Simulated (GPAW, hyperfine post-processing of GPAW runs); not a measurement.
# Reading the 1H spectrum of Cu(OH)2 (Spertiniite)

Calculated values: DFT, revPBE+U, plane-wave PAW, GPAW setups, collinear spin, scalar-relativistic (GPAW), contact and point-dipole shifts scaled to 298 K with Θ = 0 K (a pure Curie law); spin-only moments, above the ordering temperature.

```cif
data_structure
_symmetry_space_group_name_H-M 'P 1'
_symmetry_Int_Tables_number 1
_cell_length_a 5.4977
_cell_length_b 5.4977
_cell_length_c 5.2564
_cell_angle_alpha 90.000
_cell_angle_beta 90.000
_cell_angle_gamma 148.906
_cell_volume 82.05
loop_
_atom_site_label
_atom_site_type_symbol
_atom_site_fract_x
_atom_site_fract_y
_atom_site_fract_z
_atom_site_occupancy
Cu1 Cu 0.18441 0.81559 0.74868 1
Cu2 Cu 0.81559 0.18441 0.24868 1
O3 O 0.80312 0.19688 0.67821 1
O4 O 0.19688 0.80312 0.17821 1
O5 O 0.55633 0.44367 0.73950 1
O6 O 0.44367 0.55633 0.23950 1
H7 H 0.89207 0.10793 0.72695 1
H8 H 0.10793 0.89207 0.22695 1
H9 H 0.51848 0.48152 0.91153 1
H10 H 0.48152 0.51848 0.41153 1
```

1H MAS at 4.7 T (200.1 MHz), 60 kHz, 298 K; contact and dipolar shift alone, no orbital or quadrupolar part; lines under 1.5 % of the strongest are left out. Lines of the NMR spectrum (strongest = 100):

```csv
position (ppm),intensity
-495.1,12
-195.2,82
-145.1,3.1
104.6,10
154.7,100
404.4,2.5
454.6,3.5
```

**Question.** Which lines are isotropic ones rather than spinning sidebands, and which H atoms give them?

Sidebands are spaced by 300 ppm (the spinning rate over the resonance of 200.1 MHz). An isotropic line need not be the tallest: it is the area-weighted centre of its own family of sidebands, and the one that stays put when the rate is changed. Isotropic shifts: 155 ppm for atom 7 and the 1 atom equivalent to it (3 Cu through links of 102° (1) and 124° (2)), reduced anisotropy -196 ppm; -195 ppm for atom 9 and the 1 atom equivalent to it (2 Cu through links of 105° (2)), reduced anisotropy 388 ppm. The families' total areas stand as 1:1; where areas are equal the match rests on the calculation.

The run (GPAW, SCF, revPBE+U, spin-polarised, CuH2O2, 10 atoms, k-mesh 7×7×4, cutoff 500 eV) took 1.8 min on 4 MPI ranks of Arm Neoverse V1, shared host.

[Logs are printed without paths, hosts, clocks, repeated set-up lines and the standing remarks that a program may print on its own settings, such as how far it seeks lower states.]

[Hosts, paths, dates, database ids (printed as entryN), source tags and the programs' standing remarks are cut or masked in the printed files.]
